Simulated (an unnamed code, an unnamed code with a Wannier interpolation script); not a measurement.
# From a coarse GW mesh to bands everywhere: P2Ru (Pnnm), part 2 of 2

Aim: the G0W0 bands of P2Ru (Pnnm) along the symmetry lines, with the gap off the mesh.

unnamed code; LDA, Wannier functions and G0W0, plane waves, PAW. Known limits of the many-body steps: not at the basis limit; no spin polarisation; d states lean on the start; no spin-orbit coupling; coarse k mesh.

So far. Step 3 (Wannier functions (P:3p Ru:4d) on 8×8×12): Near the gap the model misses directly solved bands by 0.8 meV r.m.s. and by 6 meV at most in the window tested. This tests the starting bands, not the corrections carried with them. Step 4 (G0W0 at every point of the mesh: 4×4×6 mesh, 361 empty …): The gap on the mesh goes from 0.54 eV to 0.88 eV, a correction of +0.34 eV, though a band edge has moved to another state. The start differs from the 0.45 eV found before because this mesh misses an edge.

## Step 5: Interpolating the corrections (continued)

The density of states has structure finer than the step of the table below, so its rows give means over 0.5 eV, whole bins alone (the curve runs from -8 to 3.8 eV). Peaks (eV: height): G0W0 -3.20: 4.97, -1.50: 7.27, 1.80: 3.29, 3.60: 6.24; LDA -3.40: 5.51, -1.60: 7.37, -0.50: 6.22, 1.30: 3.08, 3.10: 6.48.

Wannier model on a dense mesh, Gaussian width 0.15 eV. Limits: finite bands, cutoff and mesh; no spin polarisation; d states lean on the start; no spin-orbit coupling. The density of states by energy, zero at the valence-band top of each set; means over each step; values in states/eV/cell:

| energy (eV) | G0W0 | LDA |
| --- | --- | --- |
| -7.5 | 2.8e-5 | 0 |
| -7.0 | 0.155 | 0.0566 |
| -6.5 | 1.78 | 1.13 |
| -6.0 | 2.88 | 2.90 |
| -5.5 | 3.32 | 3.48 |
| -5.0 | 3.62 | 3.87 |
| -4.5 | 3.39 | 3.60 |
| -4.0 | 3.95 | 3.96 |
| -3.5 | 4.57 | 4.90 |
| -3.0 | 4.20 | 4.23 |
| -2.5 | 4.04 | 4.44 |
| -2.0 | 5.65 | 6.19 |
| -1.5 | 6.77 | 6.33 |
| -1.0 | 5.68 | 5.38 |
| -0.5 | 4.88 | 5.03 |
| 0.0 | 1.12 | 0.511 |
| 0.5 | 0.00605 | 0.279 |
| 1.0 | 0.403 | 2.00 |
| 1.5 | 2.18 | 2.81 |
| 2.0 | 2.81 | 1.36 |
| 2.5 | 1.31 | 1.95 |
| 3.0 | 2.20 | 5.31 |
| 3.5 | 5.40 | 3.41 |

Corrections by starting level (eV, on the run's own energy scale, so only their differences matter):

| start | correction |
| --- | --- |
| -6.82 | −0.04 |
| -5.58 | −0.01 |
| -4.95 | +0.05 |
| -4.07 | −0.03 |
| -3.51 | −0.17 |
| -2.90 | −0.05 |
| -2.26 | +0.02 |
| -1.82 | +0.11 |
| -1.59 | +0.21 |
| -1.05 | −0.06 |
| -0.54 | +0.30 |
| -0.37 | −0.03 |
| 0.54 | +0.38 |
| 1.15 | +0.59 |
| 2.60 | +0.57 |
| 3.11 | +0.45 |
| 3.86 | +0.34 |
| 4.82 | +0.36 |

## Step 6: LDA+SOC bands, for comparison

Spin-orbit coupling can split or shift the edges; a non-collinear run measures by how much.

This step: DFT, LDA with spin-orbit coupling, plane waves, PAW.

Input file input.yaml:

```yaml
crystal:
  lattice:
    - [5.1169, 0.0, 0.0]
    - [0.0, 5.8915, 0.0]
    - [0.0, 0.0, 2.8709]
  atoms:
    - { symbol: P, position: [0.1617, 0.3727, 0.0] }
    - { symbol: P, position: [0.8383, 0.6273, 0.0] }
    - { symbol: P, position: [0.6617, 0.1273, 0.5] }
    - { symbol: P, position: [0.3383, 0.8727, 0.5] }
    - { symbol: Ru, position: [0.0, 0.0, 0.0] }
    - { symbol: Ru, position: [0.5, 0.5, 0.5] }
kpoints:
  mp_grid: { grid: [4, 4, 6] }
  band_path:
    path:
      - [[0.0, 0.0, 0.0], [0.5, 0.0, 0.0], [0.5, 0.5, 0.0], [0.0, 0.5, 0.0], [0.0, 0.0, 0.0], [0.0, 0.0, 0.5], [0.5, 0.0, 0.5], [0.5, 0.5, 0.5], [0.0, 0.5, 0.5], [0.0, 0.0, 0.5]]
      - [[0.5, 0.0, 0.0], [0.5, 0.0, 0.5]]
      - [[0.0, 0.5, 0.0], [0.0, 0.5, 0.5]]
      - [[0.5, 0.5, 0.0], [0.5, 0.5, 0.5]]
    npoints: 10
hamiltonian:
  xc: lda
scf:
  occupations: { method: fermi_dirac, width: 0.02 }
  n_extra_bands: 12
magnetization:
  noncollinear: true
  spin_orbit: true
output:
  eigenvalues: true
```

The run is started by

```
> dft run input.yaml --threads 12 --pin off --max-ram 22118MiB --backend cpu --events-out ev --progress --plain --runs-dir out
```

The job ended after 25 s (12 threads of Arm Neoverse N1, shared host; peak memory 1.5 GiB; 4.8 min of CPU time).

This step gave:

| Property | Result |
| --- | --- |
| filled bands | 52 |
| gap | 0.4455 eV |
| valence top at | T |
| conduction bottom at | k = (0.000, 0.000, 0.250) |
| least direct gap | 1.169 eV |

The gap stands −0.01 eV against LDA.

Electronic bands along the path, in eV, zero at the top of the highest nominally filled band:

| point | band 49 | band 50 | band 51 | band 52 | band 53 | band 54 | band 55 | band 56 |
| --- | --- | --- | --- | --- | --- | --- | --- | --- |
| Γ | -0.55 | -0.55 | -0.28 | -0.28 | 1.55 | 1.55 | 3.06 | 3.06 |
| halfway | -0.60 | -0.60 | -0.36 | -0.36 | 2.26 | 2.26 | 3.09 | 3.09 |
| X | -0.53 | -0.53 | -0.53 | -0.53 | 3.78 | 3.78 | 3.78 | 3.78 |
| halfway | -0.47 | -0.47 | -0.47 | -0.47 | 3.22 | 3.22 | 3.22 | 3.22 |
| S | -0.42 | -0.42 | -0.42 | -0.42 | 2.61 | 2.61 | 2.61 | 2.61 |
| halfway | -0.51 | -0.51 | -0.51 | -0.51 | 2.90 | 2.90 | 2.90 | 2.90 |
| Y | -0.59 | -0.59 | -0.59 | -0.59 | 2.75 | 2.75 | 2.75 | 2.75 |
| halfway | -0.61 | -0.61 | -0.45 | -0.45 | 1.98 | 1.98 | 3.08 | 3.08 |
| Γ | -0.55 | -0.55 | -0.28 | -0.28 | 1.55 | 1.55 | 3.06 | 3.06 |
| halfway | -1.09 | -1.09 | -0.88 | -0.88 | 0.45 | 0.45 | 0.79 | 0.79 |
| Z | -0.92 | -0.92 | -0.92 | -0.92 | 1.14 | 1.14 | 1.14 | 1.14 |
| halfway | -1.12 | -1.12 | -1.12 | -1.12 | 1.64 | 1.64 | 1.69 | 1.69 |
| U | -1.30 | -1.30 | -1.21 | -1.21 | 2.01 | 2.01 | 2.03 | 2.03 |
| halfway | -0.76 | -0.76 | -0.72 | -0.72 | 1.82 | 1.82 | 1.83 | 1.83 |
| R | -0.31 | -0.31 | -0.31 | -0.31 | 1.53 | 1.53 | 1.53 | 1.53 |
| halfway | -0.55 | -0.55 | -0.53 | -0.53 | 1.40 | 1.40 | 1.43 | 1.43 |
| T | -0.04 | -0.04 | 0.00 | 0.00 | 1.30 | 1.30 | 1.32 | 1.32 |
| halfway | -1.06 | -1.06 | -1.05 | -1.05 | 1.23 | 1.23 | 1.25 | 1.25 |
| Z | -0.92 | -0.92 | -0.92 | -0.92 | 1.14 | 1.14 | 1.14 | 1.14 |
| jump to X | -0.53 | -0.53 | -0.53 | -0.53 | 3.78 | 3.78 | 3.78 | 3.78 |
| halfway | -1.24 | -1.24 | -1.21 | -1.21 | 1.82 | 1.82 | 1.86 | 1.86 |
| U | -1.30 | -1.30 | -1.21 | -1.21 | 2.01 | 2.01 | 2.03 | 2.03 |
| jump to Y | -0.59 | -0.59 | -0.59 | -0.59 | 2.75 | 2.75 | 2.75 | 2.75 |
| halfway | -0.28 | -0.28 | -0.25 | -0.25 | 1.07 | 1.07 | 1.10 | 1.10 |
| T | -0.04 | -0.04 | 0.00 | 0.00 | 1.30 | 1.30 | 1.32 | 1.32 |
| jump to S | -0.42 | -0.42 | -0.42 | -0.42 | 2.61 | 2.61 | 2.61 | 2.61 |

## Step 7: What came out

```yaml
lda_gap: 0.44 eV
g0w0_gap_over_the_zone: 0.84 eV, indirect
least_direct_g0w0_gap_in_the_model: 1.23 eV
with_the_spin_orbit_change: 0.83 eV
gw_settings: 4×4×6 mesh, 361 empty bands, screening to 150 eV
known_limits: not at the basis limit; no spin polarisation; d states lean on the start; no spin-orbit coupling; coarse k mesh
```

**Reading.** The Wannier model follows the LDA bands to under 1 meV r.m.s. near the gap. The G0W0 gap over the zone is 0.84 eV, indirect, from Γ to k = (0.000, 0.000, 0.200); on the mesh alone it is 0.88 eV, and a rigid shift of the LDA bands would give 0.78 eV. The valence width in the model goes from 6.81 eV to 6.89 eV. LDA+SOC gives a gap of 0.45 eV on the same path, a spin-orbit change of −0.01 eV that would bring the G0W0 gap to 0.83 eV. Bands and cutoff are finite, so the gap is not at the basis limit. The miss can reach some tenths of an eV and take either sign; the mesh is an error of its own. Above the frozen window of the model the interpolated levels need not meet the computed ones, even at points of the mesh. The 4×4×6 mesh is coarse for this cell (its supercell is 17 Å along the shortest edge). The RPA ε∞ on it, from the LDA start, is 17.23, 21.32 and 22.17; such meshes misread the long-range screening, most where the gap is narrow. The runs have no spin polarisation. For a closed low-spin shell that is the natural state; where a d or f shell is open it is a constraint, and the gap is then not the crystal's own. With d states at the gap, one-shot GW leans hard on its start.

[Paths, hosts, dates, memory and timing lines, banners, echoed tables and standing remarks are left out of the program output.]

[Logs are printed without paths, hosts, clocks, repeated set-up lines and the standing remarks that a program may print on its own settings, such as how far it seeks lower states.]

[Runs of the session that timed out or met a known fault of the program may be left out.]

[Hosts, paths, dates, database ids (printed as entryN), source tags and the programs' standing remarks are cut or masked in the printed files.]
